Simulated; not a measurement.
## CdS (Greenockite): band edges against volume

How do the gap and the masses of CdS (Greenockite) follow its volume? The cell was relaxed beforehand at this level; its volume lies 1.2 % over that of the starting entry.

Main program and level: unnamed code; DFT r2SCAN, scalar-relativistic, plane waves, PAW; PAW set soft_1.

The database entry behind the starting cell differs from later determinations by our own check (about 0.35 % long), so it need not match the best structure at ambient conditions.

**1. The starting structure**

Symmetry: P6_3mc, No. 186, hexagonal system. The conventional cell has a = 4.165 Å, b = 4.165 Å, c = 6.767 Å, α = 90.00°, β = 90.00°, γ = 120.00°. Cd has 4 S at 2.54 to 2.55 Å nearest. Nearest to S lie 4 Cd at 2.54 to 2.55 Å. Farther neighbours and most contacts between anions are not listed.

**2. Tight relaxation**

The runs that follow take small differences, which need a base closer to rest than an ordinary relaxation gives.

input.yaml reads:

```yaml
crystal:
  lattice:
    - [4.1649802156, 0.0, 0.0]
    - [-2.0824901078, 3.606978673, 0.0]
    - [0.0, 0.0, 6.767119424]
  atoms:
    - { symbol: Cd, position: [0.3333333333, 0.6666666667, -0.0009648008] }
    - { symbol: Cd, position: [0.6666666667, 0.3333333333, 0.4990351992] }
    - { symbol: S, position: [0.3333333333, 0.6666666667, 0.3759648008] }
    - { symbol: S, position: [0.6666666667, 0.3333333333, 0.8759648008] }
kpoints:
  mp_grid: { grid: [6, 6, 4] }
hamiltonian:
  xc: r2scan
  pseudopotentials: { kind: paw, paw: { folder: soft_1 } }
scf:
  occupations: { method: fixed }
output:
  forces: true
  stress: true
  eigenvalues: true
relax:
  adjacent_minimum: "off"
  f_tol: 0.001
  max_steps: 60
  cell: { stress_tol: 0.01 }
```

Command:

```sh
> dft run input.yaml --threads 8 --pin off --max-ram 16384MiB --backend cpu --events-out ev --progress --plain --runs-dir out
```

Numbers of over 12 decimals in the logs are rounded to 6 here.

What it wrote:

```text
Engine: dft, aarch64-unknown-linux-gnu
Pseudopotentials: kind: paw
Pseudopotential: Cd, paw, valence charge 20, recommended cutoff 500 eV (meta_gga), soft_1/Cd.paw
Pseudopotential: S, paw, valence charge 6, recommended cutoff 500 eV (meta_gga), soft_1/S.paw
Functional definition: r2SCAN
  parameter k0 = 0.174
  parameter k1 = 0.065
  parameter a1 = 4.9479
[...]
cell:  # Å, volume = 101.6624 Å³
    - [4.164980, 0.0, 0.0]
    - [-2.082490, 3.606979, 0.0]
    - [0.0, 0.0, 6.767119424]
  atoms:
    - { symbol: Cd, position: [0.333333, 0.666667, -0.0009648008] }
    - { symbol: Cd, position: [0.666667, 0.333333, 0.4990351992] }
    - { symbol: S, position: [0.333333, 0.666667, 0.3759648008] }
    - { symbol: S, position: [0.666667, 0.333333, 0.8759648008] }
[key lines of the parts left out:]
SCF converged after 7 iterations
Free energy (F): -18351.349395 eV
Fermi energy:    6.304320 eV
P = ⅓ Tr σ = 0.0011 GPa (0.011 kbar)
```

Wall time 4.5 s (8 threads of Arm Neoverse V2, shared host); peak memory 0.63 GiB; 32 s of CPU time.

Little changed from the start: no atom moved by 0.005 Å and no cell edge by 0.1 %.

This step gave:

| Quantity | Value |
| --- | --- |
| free energy | -18351.3494 eV |
| pressure | 0.001117 GPa |
| energy per atom | -4587.8373 eV |
| volume per atom | 25.42 Å³/atom |
| VBM k | 0, 0, 0 |
| CBM k | 0, 0, 0 |
| gap on the ground-state mesh | 1.627 eV |
| direct gap on the ground-state mesh | 1.627 eV |

**3. Cell, V/V0 = 1**

Only what the input leaves free is relaxed, among it some of the cell's degrees of freedom.

The unstrained member of the series.

input.yaml: that of step 2 with these lines changed.

```diff
@@ -16,3 +16,3 @@
 scf:
-  occupations: { method: fixed }
+  occupations: { method: gaussian, width: 0.02 }
 output:
@@ -25,2 +25,2 @@
   max_steps: 60
-  cell: { stress_tol: 0.01 }
+  cell: { stress_tol: 0.02, fix: [volume] }
```

What it wrote:

```text
[...]
Crystal: 4 atoms, lattice volume = 101.662 Å³
Basis set: ecut = 500 eV, 2575 PW (Γ), exchange–correlation on 128×128×200 points (64 copies of the dense FFT grid, shifted against one another)
Bands: 32, of which v1, the nominal top of the filled ones, is band 26 counted from 1 (25 counted from 0)
Symmetry: 12 space group operations
[...]
--- Relaxed structure (1 steps of the walk, 1 accepted, 1 SCFs on fresh bases) ---
[...]
cell:  # Å, volume = 101.6624 Å³
    - [4.164980, 0.0, 0.0]
    - [-2.082490, 3.606979, 0.0]
    - [0.0, 0.0, 6.767119424]
  atoms:
    - { symbol: Cd, position: [0.333333, 0.666667, -0.0009648008] }
    - { symbol: Cd, position: [0.666667, 0.333333, 0.4990351992] }
    - { symbol: S, position: [0.333333, 0.666667, 0.3759648008] }
    - { symbol: S, position: [0.666667, 0.333333, 0.8759648008] }
[key lines of the parts left out:]
SCF converged after 5 iterations
Free energy (F): -18351.349395 eV
Fermi energy:    7.117839 eV
P = ⅓ Tr σ = 0.0011 GPa (0.011 kbar)
```

Elapsed: 4.3 s, on 8 threads; peak memory 0.64 GiB.

Little changed from the start: no atom moved by 0.005 Å and no cell edge by 0.1 %.

The pressure is 0.00 GPa.

**4. Band edges, V/V0 = 1**

The curvature is taken from levels at small steps around each extremum, in 13 directions and at two step lengths.

input.yaml, the sections that differ from step 3:

```yaml
scf:
  occupations: { method: gaussian, width: 0.01 }
  n_extra_bands: 10
output:
  eigenvalues: true
  eigenstates:
    kpoints:
      - [0.0, 0.0, 0.0]
      - [0.005303018, -0.002651509, 0.0]
      - [0.0, 0.004592548, 0.0]
      - [0.0, 0.0, 0.008616164]
      - [0.0037498, 0.001372522, 0.0]
      - [0.0037498, -0.005122322, 0.0]
      - [0.0037498, -0.0018749, 0.006092548]
      - [0.0037498, -0.0018749, -0.006092548]
      [... 98 more points cut here ...]
checkpoint:
  read: start.run
  write: ck
  compress: false
  write_wavefunctions: false
  write_every: 100000
# crystal, kpoints, hamiltonian: as in step 3
# relax: removed
```

What it wrote:

```text
[...]
Crystal: 4 atoms, lattice volume = 101.662 Å³
Basis set: ecut = 500 eV, 2575 PW (Γ), exchange–correlation on 128×128×200 points (64 copies of the dense FFT grid, shifted against one another)
Bands: 36, of which v1, the nominal top of the filled ones, is band 26 counted from 1 (25 counted from 0)
Symmetry: 12 space group operations
[...]
k-points: 21 of 144 (time reversal used)
[...]
--- Band table (eV; the first three rows and the last of 21) ---
  k-point 0: bands = [... 22 lower, 5.5637, 6.2654, 6.3043, 6.3043, 7.9312, 9.5250, 13.2780, 13.2780, ... 6 higher]
  k-point 1: bands = [... 22 lower, 5.6666, 5.6666, 6.1899, 6.1899, 8.7673, 9.6007, 13.0880, 13.3387, ... 6 higher]
  k-point 2: bands = [... 22 lower, 5.9225, 5.9225, 5.9225, 5.9225, 9.5663, 9.5663, 12.8996, 12.8996, ... 6 higher]
  k-point 20: bands = [... 22 lower, 3.9101, 3.9101, 5.2116, 5.2116, 11.1512, 11.1512, 12.7144, 12.7144, ... 6 higher]
[key lines of the parts left out:]
SCF converged after 3 iterations
Free energy (F): -18351.349395 eV
Fermi energy:    7.117775 eV
```

The job ended after 8.1 s (8 threads; peak memory 0.74 GiB; 62 s of CPU time).

Principal masses from central differences at 0.008 and 0.03 1/Å; none where several bands meet, where no mass tensor could be fitted or where the gap at the point is too small for a parabola. Band extrema:

| band | point | k1 | k2 | k3 | valleys in the zone | degeneracy | E - E_VBM (eV) | direct gap there (eV) | m1 (m_e) | m2 (m_e) | m3 (m_e) | DOS mass of one valley (m_e) | conductivity mass (m_e) | non-parabolicity (1/eV) |
| --- | --- | --- | --- | --- | --- | --- | --- | --- | --- | --- | --- | --- | --- | --- |
| conduction | Γ | 0 | 0 | 0 | 1 | 1 | 1.627 | 1.627 | 0.149 | 0.16 | 0.16 | 0.156 | 0.156 | - |
| valence | Γ | 0 | 0 | 0 | 1 | 2 | 0 | 1.627 | - | - | - | - | - | - |

The gap is 1.627 eV.

**5. Cell, V/V0 = 0.98**

The volume is imposed; shape and ions relax where symmetry leaves them free.

The cell differs from the one that the last finished run ended in (a 4.165 → 4.137 Å, b 4.165 → 4.137 Å, c 6.767 → 6.722 Å).

input.yaml reads:

```yaml
crystal:
  lattice:
    - [4.137026486, 0.0, 0.0]
    - [-2.068513243, 3.582770033, 0.0]
    - [0.0, 0.0, 6.7217011466]
  atoms:
    - { symbol: Cd, position: [0.3333333333, 0.6666666667, -0.0009648008] }
    - { symbol: Cd, position: [0.6666666667, 0.3333333333, 0.4990351992] }
    - { symbol: S, position: [0.3333333333, 0.6666666667, 0.3759648008] }
    - { symbol: S, position: [0.6666666667, 0.3333333333, 0.8759648008] }
kpoints:
  mp_grid: { grid: [6, 6, 4] }
hamiltonian:
  xc: r2scan
  pseudopotentials: { kind: paw, paw: { folder: soft_1 } }
scf:
  occupations: { method: gaussian, width: 0.02 }
output:
  forces: true
  stress: true
  eigenvalues: true
relax:
  adjacent_minimum: "off"
  f_tol: 0.001
  max_steps: 60
  cell: { stress_tol: 0.02, fix: [volume] }
```

What it wrote:

```text
[...]
Crystal: 4 atoms, lattice volume = 99.629 Å³
Basis set: ecut = 500 eV, 2539 PW (Γ), exchange–correlation on 128×128×200 points (64 copies of the dense FFT grid, shifted against one another)
Bands: 32, of which v1, the nominal top of the filled ones, is band 26 counted from 1 (25 counted from 0)
Symmetry: 12 space group operations
[...]
--- Relaxed structure (2 steps of the walk, 2 accepted, 1 SCFs on fresh bases) ---
[...]
cell:  # Å, volume = 99.6292 Å³
    - [4.136981, 0, 0]
    - [-2.068490, 3.582730, 0]
    - [0, 0, 6.721850]
  atoms:
    - { symbol: Cd, position: [0.333333, 0.666667, -0.000951791] }
    - { symbol: Cd, position: [0.666667, 0.333333, 0.499048] }
    - { symbol: S, position: [0.333333, 0.666667, 0.375952] }
    - { symbol: S, position: [0.666667, 0.333333, 0.875952] }
[key lines of the parts left out:]
SCF converged after 5 iterations
Free energy (F): -18351.341442 eV
Fermi energy:    7.424312 eV
P = ⅓ Tr σ = 1.2760 GPa (12.760 kbar)
```

Wall time 5.8 s (8 threads); peak memory 0.65 GiB.

Little changed from the start: no atom moved by 0.005 Å and no cell edge by 0.1 %.

The pressure is 1.28 GPa.

**6. Band edges, V/V0 = 0.98**

input.yaml reads:

```yaml
crystal:
  lattice:
    - [4.1369806897, 0.0, 0.0]
    - [-2.0684903448, 3.5827303722, 0.0]
    - [0.0, 0.0, 6.7218499657]
  atoms:
    - { symbol: Cd, position: [0.3333333333, 0.6666666667, -0.0009517907] }
    - { symbol: Cd, position: [0.6666666667, 0.3333333333, 0.4990482093] }
    - { symbol: S, position: [0.3333333333, 0.6666666667, 0.3759517907] }
    - { symbol: S, position: [0.6666666667, 0.3333333333, 0.8759517907] }
kpoints:
  mp_grid: { grid: [6, 6, 4] }
hamiltonian:
  xc: r2scan
  pseudopotentials: { kind: paw, paw: { folder: soft_1 } }
scf:
  occupations: { method: gaussian, width: 0.01 }
  n_extra_bands: 10
output:
  eigenvalues: true
  eigenstates:
    kpoints:
      - [0.0, 0.0, 0.0]
      - [0.005267367, -0.002633684, 0.0]
      - [0.0, 0.004561674, 0.0]
      - [0.0, 0.0, 0.008558525]
      - [0.003724591, 0.001363295, 0.0]
      - [0.003724591, -0.005087886, 0.0]
      - [0.003724591, -0.001862296, 0.006051791]
      - [0.003724591, -0.001862296, -0.006051791]
      [... 98 more points cut here ...]
checkpoint:
  read: start.run
  write: ck
  compress: false
  write_wavefunctions: false
  write_every: 100000
```

What it wrote:

```text
[...]
Crystal: 4 atoms, lattice volume = 99.629 Å³
Basis set: ecut = 500 eV, 2539 PW (Γ), exchange–correlation on 128×128×200 points (64 copies of the dense FFT grid, shifted against one another)
Bands: 36, of which v1, the nominal top of the filled ones, is band 26 counted from 1 (25 counted from 0)
Symmetry: 12 space group operations
[...]
k-points: 21 of 144 (time reversal used)
[...]
--- Band table (eV; the first three rows and the last of 21) ---
  k-point 0: bands = [... 22 lower, 5.8166, 6.5435, 6.5861, 6.5861, 8.2624, 9.8359, 13.5568, 13.5568, ... 6 higher]
  k-point 1: bands = [... 22 lower, 5.9234, 5.9234, 6.4671, 6.4671, 9.1027, 9.9151, 13.3697, 13.6171, ... 6 higher]
  k-point 2: bands = [... 22 lower, 6.1891, 6.1891, 6.1891, 6.1891, 9.8963, 9.8963, 13.2056, 13.2056, ... 6 higher]
  k-point 20: bands = [... 22 lower, 4.1049, 4.1049, 5.4494, 5.4494, 11.4745, 11.4745, 12.9977, 12.9977, ... 6 higher]
[key lines of the parts left out:]
SCF converged after 3 iterations
Free energy (F): -18351.341442 eV
Fermi energy:    7.424249 eV
```

It took 7.8 s on 8 threads; peak memory 0.74 GiB; 60 s of CPU time.

Principal masses from central differences at 0.008 and 0.03 1/Å; none where several bands meet, where no mass tensor could be fitted or where the gap at the point is too small for a parabola. Band extrema:

| band | point | k1 | k2 | k3 | valleys in the zone | degeneracy | E - E_VBM (eV) | direct gap there (eV) | m1 (m_e) | m2 (m_e) | m3 (m_e) | DOS mass of one valley (m_e) | conductivity mass (m_e) | non-parabolicity (1/eV) |
| --- | --- | --- | --- | --- | --- | --- | --- | --- | --- | --- | --- | --- | --- | --- |
| conduction | Γ | 0 | 0 | 0 | 1 | 1 | 1.676 | 1.676 | 0.151 | 0.162 | 0.162 | 0.158 | 0.158 | - |
| valence | Γ | 0 | 0 | 0 | 1 | 2 | 0 | 1.676 | - | - | - | - | - | - |

The gap is 1.676 eV, +49 meV against the first member of the series.

**7. Cell, V/V0 = 1.02**

The cell differs from the one that the last finished run ended in (a 4.137 → 4.193 Å, b 4.137 → 4.193 Å, c 6.722 → 6.812 Å).

input.yaml reads:

```yaml
crystal:
  lattice:
    - [4.1925636699, 0.0, 0.0]
    - [-2.096281835, 3.6308666451, 0.0]
    - [0.0, 0.0, 6.8119360905]
  atoms:
    - { symbol: Cd, position: [0.3333333333, 0.6666666667, -0.0009648008] }
    - { symbol: Cd, position: [0.6666666667, 0.3333333333, 0.4990351992] }
    - { symbol: S, position: [0.3333333333, 0.6666666667, 0.3759648008] }
    - { symbol: S, position: [0.6666666667, 0.3333333333, 0.8759648008] }
kpoints:
  mp_grid: { grid: [6, 6, 4] }
hamiltonian:
  xc: r2scan
  pseudopotentials: { kind: paw, paw: { folder: soft_1 } }
scf:
  occupations: { method: gaussian, width: 0.02 }
output:
  forces: true
  stress: true
  eigenvalues: true
relax:
  adjacent_minimum: "off"
  f_tol: 0.001
  max_steps: 60
  cell: { stress_tol: 0.02, fix: [volume] }
```

What it wrote:

```text
[...]
Crystal: 4 atoms, lattice volume = 103.696 Å³
Basis set: ecut = 500 eV, 2635 PW (Γ), exchange–correlation on 128×128×200 points (64 copies of the dense FFT grid, shifted against one another)
Bands: 32, of which v1, the nominal top of the filled ones, is band 26 counted from 1 (25 counted from 0)
Symmetry: 12 space group operations
[...]
--- Relaxed structure (2 steps of the walk, 2 accepted, 1 SCFs on fresh bases) ---
[...]
cell:  # Å, volume = 103.6956 Å³
    - [4.192772, 2.8868904946061792e-11, 0]
    - [-2.096386, 3.631047, 0]
    - [0, 0, 6.811259]
  atoms:
    - { symbol: Cd, position: [0.333333, 0.666667, -0.000991735] }
    - { symbol: Cd, position: [0.666667, 0.333333, 0.499008] }
    - { symbol: S, position: [0.333333, 0.666667, 0.375992] }
    - { symbol: S, position: [0.666667, 0.333333, 0.875992] }
[key lines of the parts left out:]
SCF converged after 5 iterations
Free energy (F): -18351.342009 eV
Fermi energy:    6.824083 eV
P = ⅓ Tr σ = -1.1419 GPa (-11.419 kbar)
```

Run time: 6 s. Hardware: 8 threads; peak memory 0.64 GiB; 43 s of CPU time.

Little changed from the start: no atom moved by 0.005 Å and no cell edge by 0.1 %.

The pressure is -1.14 GPa.

**8. Band edges, V/V0 = 1.02**

input.yaml reads:

```yaml
crystal:
  lattice:
    - [4.1927720191, 0.0, 0.0]
    - [-2.0963860096, 3.6310470808, 0.0]
    - [0.0, 0.0, 6.8112591034]
  atoms:
    - { symbol: Cd, position: [0.3333333333, 0.6666666667, -0.0009917349] }
    - { symbol: Cd, position: [0.6666666667, 0.3333333333, 0.4990082651] }
    - { symbol: S, position: [0.3333333333, 0.6666666667, 0.3759917349] }
    - { symbol: S, position: [0.6666666667, 0.3333333333, 0.8759917349] }
kpoints:
  mp_grid: { grid: [6, 6, 4] }
hamiltonian:
  xc: r2scan
  pseudopotentials: { kind: paw, paw: { folder: soft_1 } }
scf:
  occupations: { method: gaussian, width: 0.01 }
  n_extra_bands: 10
output:
  eigenvalues: true
  eigenstates:
    kpoints:
      - [0.0, 0.0, 0.0]
      - [0.005338403, -0.002669202, 0.0]
      - [0.0, 0.004623193, 0.0]
      - [0.0, 0.0, 0.008672364]
      - [0.003774821, 0.00138168, 0.0]
      - [0.003774821, -0.005156501, 0.0]
      - [0.003774821, -0.001887411, 0.006132288]
      - [0.003774821, -0.001887411, -0.006132288]
      [... 98 more points cut here ...]
checkpoint:
  read: start.run
  write: ck
  compress: false
  write_wavefunctions: false
  write_every: 100000
```

What it wrote:

```text
[...]
Crystal: 4 atoms, lattice volume = 103.696 Å³
Basis set: ecut = 500 eV, 2635 PW (Γ), exchange–correlation on 128×128×200 points (64 copies of the dense FFT grid, shifted against one another)
Bands: 36, of which v1, the nominal top of the filled ones, is band 26 counted from 1 (25 counted from 0)
Symmetry: 12 space group operations
[...]
k-points: 21 of 144 (time reversal used)
[...]
--- Band table (eV; the first three rows and the last of 21) ---
  k-point 0: bands = [... 22 lower, 5.3215, 5.9998, 6.0349, 6.0349, 7.6130, 9.2247, 13.0090, 13.0090, ... 6 higher]
  k-point 1: bands = [... 22 lower, 5.4208, 5.4208, 5.9249, 5.9249, 8.4450, 9.2969, 12.8168, 13.0700, ... 6 higher]
  k-point 2: bands = [... 22 lower, 5.6675, 5.6675, 5.6675, 5.6675, 9.2479, 9.2479, 12.6056, 12.6056, ... 6 higher]
  k-point 20: bands = [... 22 lower, 3.7235, 3.7235, 4.9846, 4.9846, 10.8386, 10.8386, 12.4422, 12.4422, ... 6 higher]
[key lines of the parts left out:]
SCF converged after 3 iterations
Free energy (F): -18351.342009 eV
Fermi energy:    6.824016 eV
```

Wall time 8 s (8 threads); peak memory 0.75 GiB; 61 s of CPU time.

Principal masses from central differences at 0.008 and 0.03 1/Å; none where several bands meet, where no mass tensor could be fitted or where the gap at the point is too small for a parabola. Band extrema:

| band | point | k1 | k2 | k3 | valleys in the zone | degeneracy | E - E_VBM (eV) | direct gap there (eV) | m1 (m_e) | m2 (m_e) | m3 (m_e) | DOS mass of one valley (m_e) | conductivity mass (m_e) | non-parabolicity (1/eV) |
| --- | --- | --- | --- | --- | --- | --- | --- | --- | --- | --- | --- | --- | --- | --- |
| conduction | Γ | 0 | 0 | 0 | 1 | 1 | 1.578 | 1.578 | 0.146 | 0.157 | 0.157 | 0.154 | 0.153 | - |
| valence | Γ | 0 | 0 | 0 | 1 | 2 | 0 | 1.578 | - | - | - | - | - | - |

The gap is 1.578 eV, -49 meV against the first member of the series.

**9. Cell, V/V0 = 0.96**

The cell differs from the one that the last finished run ended in (a 4.193 → 4.109 Å, b 4.193 → 4.109 Å, c 6.811 → 6.676 Å).

input.yaml reads:

```yaml
crystal:
  lattice:
    - [4.1086897988, 0.0, 0.0]
    - [-2.0543448994, 3.5582297421, 0.0]
    - [0.0, 0.0, 6.6756606528]
  atoms:
    - { symbol: Cd, position: [0.3333333333, 0.6666666667, -0.0009648008] }
    - { symbol: Cd, position: [0.6666666667, 0.3333333333, 0.4990351992] }
    - { symbol: S, position: [0.3333333333, 0.6666666667, 0.3759648008] }
    - { symbol: S, position: [0.6666666667, 0.3333333333, 0.8759648008] }
kpoints:
  mp_grid: { grid: [6, 6, 4] }
hamiltonian:
  xc: r2scan
  pseudopotentials: { kind: paw, paw: { folder: soft_1 } }
scf:
  occupations: { method: gaussian, width: 0.02 }
output:
  forces: true
  stress: true
  eigenvalues: true
relax:
  adjacent_minimum: "off"
  f_tol: 0.001
  max_steps: 60
  cell: { stress_tol: 0.02, fix: [volume] }
```

What it wrote:

```text
[...]
Crystal: 4 atoms, lattice volume = 97.596 Å³
Basis set: ecut = 500 eV, 2539 PW (Γ), exchange–correlation on 120×120×200 points (64 copies of the dense FFT grid, shifted against one another)
Bands: 32, of which v1, the nominal top of the filled ones, is band 26 counted from 1 (25 counted from 0)
Symmetry: 12 space group operations
[...]
--- Relaxed structure (3 steps of the walk, 3 accepted, 1 SCFs on fresh bases) ---
[...]
cell:  # Å, volume = 97.5959 Å³
    - [4.108158, 0.0, 0]
    - [-2.054079, 3.557770, 0]
    - [0, 0, 6.677388]
  atoms:
    - { symbol: Cd, position: [0.333333, 0.666667, -0.000881057] }
    - { symbol: Cd, position: [0.666667, 0.333333, 0.499119] }
    - { symbol: S, position: [0.333333, 0.666667, 0.375881] }
    - { symbol: S, position: [0.666667, 0.333333, 0.875881] }
[key lines of the parts left out:]
SCF converged after 5 iterations
Free energy (F): -18351.316367 eV
Fermi energy:    7.744410 eV
P = ⅓ Tr σ = 2.6983 GPa (26.983 kbar)
```

Elapsed: 7.3 s, on 8 threads; peak memory 0.63 GiB.

Little changed from the start: no atom moved by 0.005 Å and no cell edge by 0.1 %.

The pressure is 2.70 GPa.

(Continued in part 2 of 3.)

[Launcher and loader lines and one remark on files are left out of these logs.]

[Logs are printed without paths, hosts, clocks, repeated set-up lines and the standing remarks that a program may print on its own settings, such as how far it seeks lower states.]

[Hosts, paths, dates, database ids (printed as entryN), source tags and the programs' standing remarks are cut or masked in the printed files.]
